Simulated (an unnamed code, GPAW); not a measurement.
## Polarisability and absorbance of two-dimensional WS2 (model structure)

A sheet has no bulk dielectric constant, so the results for WS2 (model structure) are given per area. The cell was made here by substitution or stacking, whether or not such a phase is known. The cell is first relaxed with the unnamed code.

Calculated with GPAW 26.7.0; DFT, LDA, plane-wave PAW (GPAW data sets), scalar-relativistic, RPA, optical limit.

## 1. The structure

The cell holds 3 atoms: 1 W and 2 S. Its edges and angles: a = 3.232 Å, b = 3.232 Å, c = 30.184 Å, α = 90.0°, β = 90.0°, γ = 120.0°. All Mo replaced by W in a single layer of MoS2. Vacuum lies along c. The height across the vacuum is the one that the program set for its solve, not the one typed.

## 2. Relaxation

The structure was built or cut out here, so it is relaxed before any spectrum is computed.

This step: DFT, LDA, plane-wave PAW, default files, scalar-relativistic, relaxation (unnamed code).

File input.yaml:

```yaml
crystal:
  lattice:
    - [3.2316835169, 0.0, 0.0]
    - [-1.6158417585, 2.7987200227, 0.0]
    - [0.0, 0.0, 19.130296]
  atoms:
    - { symbol: W, position: [0.0, 0.0, 0.5] }
    - { symbol: S, position: [0.6666666667, 0.3333333333, 0.41656653] }
    - { symbol: S, position: [0.6666666667, 0.3333333333, 0.58343347] }
  periodic: [true, true, false]
kpoints:
  mp_grid: { grid: [8, 8, 1] }
scf:
  occupations: { method: fermi_dirac, width: 0.05 }
hamiltonian:
  xc: lda
output:
  forces: true
  stress: true
relax:
  f_tol: 0.02
  max_steps: 50
  cell: {}
```

Command:

```console
> dft run input.yaml --threads 1 --pin off --max-ram 4096MiB --backend cpu --events-out ev --progress --plain --runs-dir out
```

Numbers of over 12 decimals in the logs are rounded to 6 here.

What it wrote:

```text
Warning: crystal.periodic: the lattice vector that does not repeat stood 0.000° off the slab's normal, 19.130 Å along it as the deck builds it. The run solves the slab on a vector along the normal, 30.184 Å long, with every atom where it was (on the deck's vector they left 15.94 Å outside them, and the widest stretch free of ions among them is 1.60 Å). A fractional position that the run reports is one of the run's ce [...]
crystal.periodic: the lattice vector that does not repeat stood 0.000° off the slab's normal, 19.130 Å along it as the deck builds it. The run solves the slab on a vector along the normal, 30.184 Å long, with every atom where it was (on the deck's vector they left 15.94 Å outside them, and the widest stretch free of ions among them is 1.60 Å). A fractional position that the run reports is one of the run's cell, which [...]
Engine: dft, x86_64-unknown-linux-gnu
Pseudopotentials: kind: paw
Pseudopotential: W, paw, valence charge 14, recommended cutoff 420 eV (normal), W.paw
Pseudopotential: S, paw, valence charge 6, recommended cutoff 420 eV (normal), S.paw
Functional definition: SPW92
  exchange = slater_x
  correlation = pw_c
Crystal: 3 atoms, lattice volume = 273.005 Å³
Basis set: ecut = 420 eV, 5453 PW (Γ)
Bands: 17, of which v1, the nominal top of the filled ones, is band 13 counted from 1 (12 counted from 0)
Symmetry: 12 space group operations
Space group: P-6m2 (ITA 187), of the structure as read, at distance tolerance 6.5e-5 Å
k-points: 10 of 64 (time reversal used)
Non-local potential: W, projectors of the file, l = 0: 3, l = 1: 2, l = 2: 2, l = 3: 1
Non-local potential: S, projectors of the file, l = 0: 2, l = 1: 2, l = 2: 2
PAW form: soft (Blöchl's): semilocal exchange-correlation on the pseudo side does not see the compensation charge
PAW frozen core: W, regenerated for the run's functional, and the local potential with it (the file was generated under x = pbe(κ = 0.804, μ = 0.219515), c = pbe(β = 0.066725))
PAW frozen core: S, regenerated for the run's functional, and the local potential with it (the file was generated under x = pbe(κ = 0.804, μ = 0.219515), c = pbe(β = 0.066725))
PAW one-centre angular grid: W, 590 points (default); XC on 64 Gauss nodes
PAW one-centre angular grid: S, 110 points (default); XC on 64 Gauss nodes
Initial density: superposition of atomic densities (neutral atoms: chi_scale 0, normalization atom), corrected by the library's trained network
Initial wavefunctions: pseudopotential atomic-orbital guess
Functional: x = slater, c = lda
SCF iter   1: F=—  HF=-11871.385267 eV  |F-HF|=—  |Δ(HF+E_count)|=         —  Δρ=4.79e-3  dr2=1.36e-1  ethr=1.77e-3  ⟨swp⟩=14.3  Hψ=1693  notcnv=0
preconditioner: auto → none  [insulator: Δε(μ)=1.890 eV  Ē_g=8.244 eV  σ=0.050 eV  W_gap=1.00  n_scr=16 (ndim 8)  ℏωp=9.5 eV  f_vac=0.765  D(μ)=0.00/eV (n_scr^D=0)  ε∞_Penn≈2.3]
SCF iter   2: F=—  HF=-11871.452795 eV  |F-HF|=—  |Δ(HF+E_count)|=   6.75e-2  Δρ=7.28e-3  dr2=5.43e-1  ethr=5.24e-4  ⟨swp⟩=4.7  Hψ=528  notcnv=0  recentre
SCF iter   3: F=—  HF=-11871.369199 eV  |F-HF|=—  |Δ(HF+E_count)|=   8.36e-2  Δρ=1.86e-3  dr2=5.55e-3  ethr=5.24e-4  ⟨swp⟩=3.4  Hψ=348  notcnv=0
SCF iter   4: F=—  HF=-11871.370722 eV  |F-HF|=—  |Δ(HF+E_count)|=   1.52e-3  Δρ=4.07e-4  dr2=5.63e-4  ethr=2.13e-5  ⟨swp⟩=3.6  Hψ=475  notcnv=0
SCF iter   5: F=—  HF=-11871.370655 eV  |F-HF|=—  |Δ(HF+E_count)|=   6.71e-5  Δρ=1.48e-4  dr2=5.73e-5  ethr=2.17e-6  ⟨swp⟩=2.8  Hψ=304  notcnv=0
SCF iter   6: F=—  HF=-11871.370637 eV  |F-HF|=—  |Δ(HF+E_count)|=   1.80e-5  Δρ=3.46e-5  dr2=4.50e-6  ethr=2.20e-7  ⟨swp⟩=3.1  Hψ=373  notcnv=0
SCF iter   7: F=—  HF=-11871.370637 eV  |F-HF|=—  |Δ(HF+E_count)|=   4.96e-7  Δρ=1.08e-5  dr2=3.74e-7  ethr=1.73e-8  ⟨swp⟩=3.0  Hψ=309  notcnv=0
SCF iter   8: F=-11871.370637 eV  HF=-11871.370637 eV  |F-HF|=1.88e-8  |Δ(HF+E_count)|=   5.29e-8  Δρ=2.80e-6  dr2=2.36e-8  ethr=3.85e-10  ⟨swp⟩=8.3  Hψ=910  notcnv=0
SCF 1 converged in 8 iterations: F = -11871.370637 eV  dr2 = 2.36e-8
  greatest PAW one-centre occupation: 1.000 electrons in one spin orbital (limit 2), on the W atom at site 0 (counted from 0), in its partial waves of l = 0
relax step   1: F+E_penalty+E_count = -11871.37063705 eV  Δ(F+E_penalty+E_count) = +0.000e0 eV  max|allowed force component| = 1.360e0 eV/Å  Δτ_max = 0.0000 Å  P = -8.264 N/m  Ω = 273.005 Å³  fix = [c, alpha, beta]  reactions: c +0.000 N/m  (8 SCF iters, dr2 threshold 1.00e-7 eV, accepted)
Crystal: 3 atoms, lattice volume = 252.420 Å³
Basis set: ecut = 420 eV, 4925 PW (Γ)
Initial density: handed on by an earlier stage of this run
Initial wavefunctions: those handed on with the density
iter 1 solved again at ethr=7.43e-4 eV; its pass at ethr=3.10e-3 eV (dr2=1.93e-1 eV) is discarded
SCF iter   1: F=—  HF=-11871.592520 eV  |F-HF|=—  |Δ(HF+E_count)|=         —  Δρ=4.72e-3  dr2=1.96e-1  ethr=7.43e-4  ⟨swp⟩=2.3  Hψ=1820  notcnv=0
preconditioner: auto → none  [insulator: Δε(μ)=2.206 eV  Ē_g=9.050 eV  σ=0.050 eV  W_gap=1.00  n_scr=16 (ndim 8)  ℏωp=9.9 eV  f_vac=0.768  D(μ)=0.00/eV (n_scr^D=0)  ε∞_Penn≈2.2]
SCF iter   2: F=—  HF=-11871.652360 eV  |F-HF|=—  |Δ(HF+E_count)|=   5.98e-2  Δρ=7.46e-3  dr2=5.68e-1  ethr=7.43e-4  ⟨swp⟩=5.1  Hψ=485  notcnv=0  recentre
SCF iter   3: F=—  HF=-11871.556917 eV  |F-HF|=—  |Δ(HF+E_count)|=   9.54e-2  Δρ=1.45e-3  dr2=7.77e-3  ethr=7.43e-4  ⟨swp⟩=4.4  Hψ=469  notcnv=0
SCF iter   4: F=—  HF=-11871.555479 eV  |F-HF|=—  |Δ(HF+E_count)|=   1.44e-3  Δρ=4.30e-4  dr2=4.61e-4  ethr=2.99e-5  ⟨swp⟩=3.6  Hψ=394  notcnv=0
SCF iter   5: F=—  HF=-11871.555416 eV  |F-HF|=—  |Δ(HF+E_count)|=   6.35e-5  Δρ=1.19e-4  dr2=2.37e-5  ethr=1.77e-6  ⟨swp⟩=3.3  Hψ=369  notcnv=0
SCF iter   6: F=—  HF=-11871.555400 eV  |F-HF|=—  |Δ(HF+E_count)|=   1.53e-5  Δρ=4.64e-5  dr2=1.90e-6  ethr=9.11e-8  ⟨swp⟩=3.6  Hψ=360  notcnv=0
SCF iter   7: F=-11871.555401 eV  HF=-11871.555401 eV  |F-HF|=1.95e-8  |Δ(HF+E_count)|=   1.53e-7  Δρ=6.21e-6  dr2=5.32e-8  ethr=1.15e-9  ⟨swp⟩=8.6  Hψ=952  notcnv=0
SCF 2 converged in 7 iterations: F = -11871.555401 eV  dr2 = 5.32e-8
relax step   2: F+E_penalty+E_count = -11871.55540062 eV  Δ(F+E_penalty+E_count) = -1.848e-1 eV  max|allowed force component| = 7.476e-1 eV/Å  Δτ_max = 0.0629 Å  P = +2.824 N/m  Ω = 252.420 Å³  energy of the carried Pulay correction = +5.888e-4 eV  fix = [c, alpha, beta]  reactions: c +0.000 N/m  (7 SCF iters, dr2 threshold 3.00e-7 eV, accepted)
Crystal: 3 atoms, lattice volume = 254.634 Å³
Basis set: ecut = 420 eV, 4949 PW (Γ)
iter 1 solved again at ethr=7.02e-5 eV; its pass at ethr=3.10e-3 eV (dr2=1.83e-2 eV) is discarded
SCF iter   1: F=—  HF=-11871.585392 eV  |F-HF|=—  |Δ(HF+E_count)|=         —  Δρ=1.80e-3  dr2=1.73e-2  ethr=7.02e-5  ⟨swp⟩=2.4  Hψ=1609  notcnv=0
preconditioner: auto → none  [insulator: Δε(μ)=2.299 eV  Ē_g=8.898 eV  σ=0.050 eV  W_gap=1.00  n_scr=16 (ndim 8)  ℏωp=9.9 eV  f_vac=0.766  D(μ)=0.00/eV (n_scr^D=0)  ε∞_Penn≈2.2]
SCF iter   2: F=—  HF=-11871.590375 eV  |F-HF|=—  |Δ(HF+E_count)|=   4.98e-3  Δρ=2.27e-3  dr2=5.31e-2  ethr=6.67e-5  ⟨swp⟩=3.8  Hψ=415  notcnv=0  recentre
SCF iter   3: F=—  HF=-11871.582256 eV  |F-HF|=—  |Δ(HF+E_count)|=   8.12e-3  Δρ=7.88e-4  dr2=1.99e-3  ethr=6.67e-5  ⟨swp⟩=3.1  Hψ=383  notcnv=0
SCF iter   4: F=—  HF=-11871.581887 eV  |F-HF|=—  |Δ(HF+E_count)|=   3.69e-4  Δρ=1.99e-4  dr2=1.07e-4  ethr=7.65e-6  ⟨swp⟩=2.9  Hψ=359  notcnv=0
SCF iter   5: F=—  HF=-11871.581853 eV  |F-HF|=—  |Δ(HF+E_count)|=   3.36e-5  Δρ=9.08e-5  dr2=1.24e-5  ethr=4.10e-7  ⟨swp⟩=3.4  Hψ=327  notcnv=0
SCF iter   6: F=—  HF=-11871.581851 eV  |F-HF|=—  |Δ(HF+E_count)|=   2.68e-6  Δρ=2.36e-5  dr2=1.31e-6  ethr=4.75e-8  ⟨swp⟩=3.3  Hψ=385  notcnv=0
SCF iter   7: F=-11871.581850 eV  HF=-11871.581850 eV  |F-HF|=5.47e-8  |Δ(HF+E_count)|=   2.88e-7  Δρ=4.22e-6  dr2=6.04e-8  ethr=1.15e-9  ⟨swp⟩=8.3  Hψ=944  notcnv=0
SCF 3 converged in 7 iterations: F = -11871.581850 eV  dr2 = 6.04e-8
relax step   3: F+E_penalty+E_count = -11871.58185038 eV  Δ(F+E_penalty+E_count) = -2.645e-2 eV  max|allowed force component| = 1.868e-1 eV/Å  Δτ_max = 0.0379 Å  P = -0.143 N/m  Ω = 254.634 Å³  energy of the carried Pulay correction = +5.233e-4 eV  fix = [c, alpha, beta]  reactions: c +0.000 N/m  (7 SCF iters, dr2 threshold 3.00e-7 eV, accepted)
[...]
relax step   4: F+E_penalty+E_count = -11871.58358531 eV  Δ(F+E_penalty+E_count) = -1.735e-3 eV  max|allowed force component| = 3.367e-3 eV/Å  Δτ_max = 0.0120 Å  P = -0.198 N/m  Ω = 255.895 Å³  energy of the carried Pulay correction = +4.862e-4 eV  fix = [c, alpha, beta]  reactions: c +0.000 N/m  (5 SCF iters, dr2 threshold 3.00e-7 eV, accepted)
[...]
relax step   5: F+E_penalty+E_count = -11871.58371852 eV  Δ(F+E_penalty+E_count) = -1.332e-4 eV  max|allowed force component| = 8.688e-4 eV/Å  Δτ_max = 0.0014 Å  P = +0.009 N/m  Ω = 255.328 Å³  energy of the carried Pulay correction = +5.029e-4 eV  fix = [c, alpha, beta]  reactions: c +0.000 N/m  (5 SCF iters, dr2 threshold 5.63e-8 eV, accepted)
Initial wavefunctions: pseudopotential atomic-orbital guess (no wavefunctions were taken with the density)
iter 1 solved again at ethr=2.66e-7 eV; its pass at ethr=3.10e-3 eV (dr2=6.92e-5 eV) is discarded
SCF iter   1: F=—  HF=-11871.583242 eV  |F-HF|=—  |Δ(HF+E_count)|=         —  Δρ=3.63e-5  dr2=4.37e-7  ethr=2.66e-7  ⟨swp⟩=6.6  Hψ=2637  notcnv=0
preconditioner: auto → none  [insulator: Δε(μ)=2.329 eV  Ē_g=8.905 eV  σ=0.050 eV  W_gap=1.00  n_scr=16 (ndim 8)  ℏωp=9.9 eV  f_vac=0.767  D(μ)=0.00/eV (n_scr^D=0)  ε∞_Penn≈2.2]
SCF iter   2: F=—  HF=-11871.583237 eV  |F-HF|=—  |Δ(HF+E_count)|=   5.07e-6  Δρ=1.80e-5  dr2=1.68e-7  ethr=1.68e-9  ⟨swp⟩=3.8  Hψ=436  notcnv=0
SCF iter   3: F=—  HF=-11871.583237 eV  |F-HF|=—  |Δ(HF+E_count)|=   1.01e-7  Δρ=9.64e-6  dr2=5.71e-7  ethr=6.46e-10  ⟨swp⟩=3.6  Hψ=358  notcnv=0  recentre
SCF iter   4: F=—  HF=-11871.583237 eV  |F-HF|=—  |Δ(HF+E_count)|=   8.42e-8  Δρ=9.17e-7  dr2=7.49e-10  ethr=6.46e-10  ⟨swp⟩=2.5  Hψ=304  notcnv=0
SCF iter   5: F=—  HF=-11871.583237 eV  |F-HF|=—  |Δ(HF+E_count)|=  4.73e-11  Δρ=3.92e-7  dr2=1.13e-10  ethr=2.88e-12  ⟨swp⟩=4.3  Hψ=454  notcnv=0
SCF iter   6: F=-11871.583237 eV  HF=-11871.583237 eV  |F-HF|=7.28e-12  |Δ(HF+E_count)|=  2.18e-11  Δρ=5.91e-8  dr2=1.92e-12  ethr=1.00e-12  ⟨swp⟩=11.8  Hψ=1332  notcnv=0
SCF 6 converged in 6 iterations: F = -11871.583237 eV  dr2 = 1.92e-12
relax step   6: F+E_penalty+E_count = -11871.58323675 eV  Δ(F+E_penalty+E_count) = +4.818e-4 eV  max|allowed force component| = 1.087e-3 eV/Å  Δτ_max = 0.0000 Å  P = +0.008 N/m  Ω = 255.328 Å³  fix = [c, alpha, beta]  reactions: c +0.000 N/m  stress off target by 7.58e-3 N/m on what of the cell is left free  SCF on the basis re-selected at this cell (its energy is not comparable with the rows above)  (6 SCF iters)
basis re-selected at this cell: Δ(F+E_penalty+E_count) = +4.818e-4 eV, ΔP = -0.001 N/m vs the last step (what re-selecting the basis moved, of the pressure what is left beyond the Pulay correction that the steps carried, after the strain that the cell walked since its last selection, with what the two solves' SCF thresholds leave and, on support functions, any second-order correction that the steps lacked; it is no m [...]
SCF converged after 6 iterations
Free energy (F): -11871.583237 eV
Harris-Foulkes:  -11871.583237 eV  (|F-HF|=7.28e-12)
Internal energy: -11871.583237 eV  (E = F + TS)
E sigma→0 (E₀):  -11871.583237 eV
Fermi energy:    -4.968959 eV
--- Per-component energies (eV) ---
  E_band       = -628.362618
  E_kinetic    = 669.992742
  E_local      = -45828.673988  (includes V_loc(G=0)·N_el)
  E_nonlocal   = 65.256213
  E_hartree    = 22511.751399
  E_xc         = -459.456085
  E_vxc        = -416.839769  (∫ρ·V_xc dr)
  E_paw        = -9447.479996  (= ΣΔE_a)
  E_vpaw       = -141.600524  (= ΣTr[D̂ρ^β])
  E_aug_tail   = -0.000067  (compensation charges beyond the density's cutoff)
  E_ewald      = 20616.436998
  E_core_change = 0.589548  (= ΣΔE_core)
  E_smearing   = -0.000000  (= −TS)
  E_closure    = 0.000000  (closes the sum)
  Σ components = -11871.583237   (vs F -11871.583237, Δ=0.00e0)
--- Forces (eV/Å), atoms counted from 1 ---
  atom   1  W     -0.00000000     0.00000000    -0.00000000
  atom   2  S     -0.00000000     0.00000000    -0.00108736
  atom   3  S     -0.00000000    -0.00000000     0.00108736
  max |Σ_I F_I| component: 5.09e-17 eV/Å
--- 2D stress c σ (N/m, compression-positive) ---
        0.007580       0.000000       0.000000
        0.000000       0.007580       0.000000
        0.000000       0.000000       0.000000
  P = ½ c Tr σ = 0.0076 N/m
--- Relaxed structure (5 steps of the walk, 5 accepted, 1 SCFs on fresh bases) ---
  F+E_penalty+E_count = -11871.58323675 eV   max|allowed force component| = 1.087e-3 eV/Å   (the final SCF, on the basis selected at the relaxed cell)
  cell:  # Å, volume = 255.3282 Å³
    - [3.125306, 2.7917341248905427e-11, 0.0]
    - [-1.562653, 2.706595, 0.0]
    - [0.0, 0.0, 30.184428]
  atoms:
    - { symbol: W, position: [3.2895497025451866e-17, 4.111937129797065e-18, 0.316890] }
    - { symbol: S, position: [0.666667, 0.333333, 0.265193] }
    - { symbol: S, position: [0.666667, 0.333333, 0.368588] }
```

Elapsed: 12 s, on 1 thread of Intel Xeon 6975P-C (Granite Rapids), shared host; peak memory 0.45 GiB.

With the open boundary the program solves in a cell lengthened to 30.2 Å along the normal; volumes below are of that cell.

Step by step:

```csv
step,energy less that of the first step (eV),largest force component (eV/Å),volume (Å³)
1,0.0000,1.3604,273.01
2,-0.1848,0.7476,252.42
3,-0.2112,0.1868,254.63
4,-0.2129,0.0034,255.90
5,-0.2131,0.0009,255.33
6*,-0.2126,0.0011,255.33
```

Relaxation steps marked * repeat the geometry before them on a plane-wave basis chosen anew for their cell, so energy and pressure can jump there.

Forces are held to the 12 operations that the run works with; a distortion that breaks them can't arise in this run.

```csv
cell as run,before,after,change
a (Å),3.232,3.125,-3.3 %
b (Å),3.232,3.125,-3.3 %
```

The atoms that moved most (Å, along periodic axes as changes of fractional coordinates times the final cell, across vacuum about the mean position):

```csv
atom,dx,dy,dz,length
S2,0.000,0.000,0.036,0.036
S3,0.000,0.000,-0.036,0.036
```

The relaxed structure:

```xyz
3
Lattice="3.1253 0.0000 0.0000 -1.5627 2.7066 0.0000 0.0000 0.0000 30.1844" Properties=species:S:1:pos:R:3
W     0.0000    0.0000    9.5651
S     1.5627    0.9022    8.0047
S     1.5627    0.9022   11.1256
```

The relaxation ends with a largest force component of 0.0011 eV/Å.

(Continued in part 2 of 2.)

[Machine, clock and banner lines and Python warnings are left out of the logs.]

[Logs are printed without paths, hosts, clocks, repeated set-up lines and the standing remarks that a program may print on its own settings, such as how far it seeks lower states.]

[Hosts, paths, dates, database ids (printed as entryN), source tags and the programs' standing remarks are cut or masked in the printed files.]
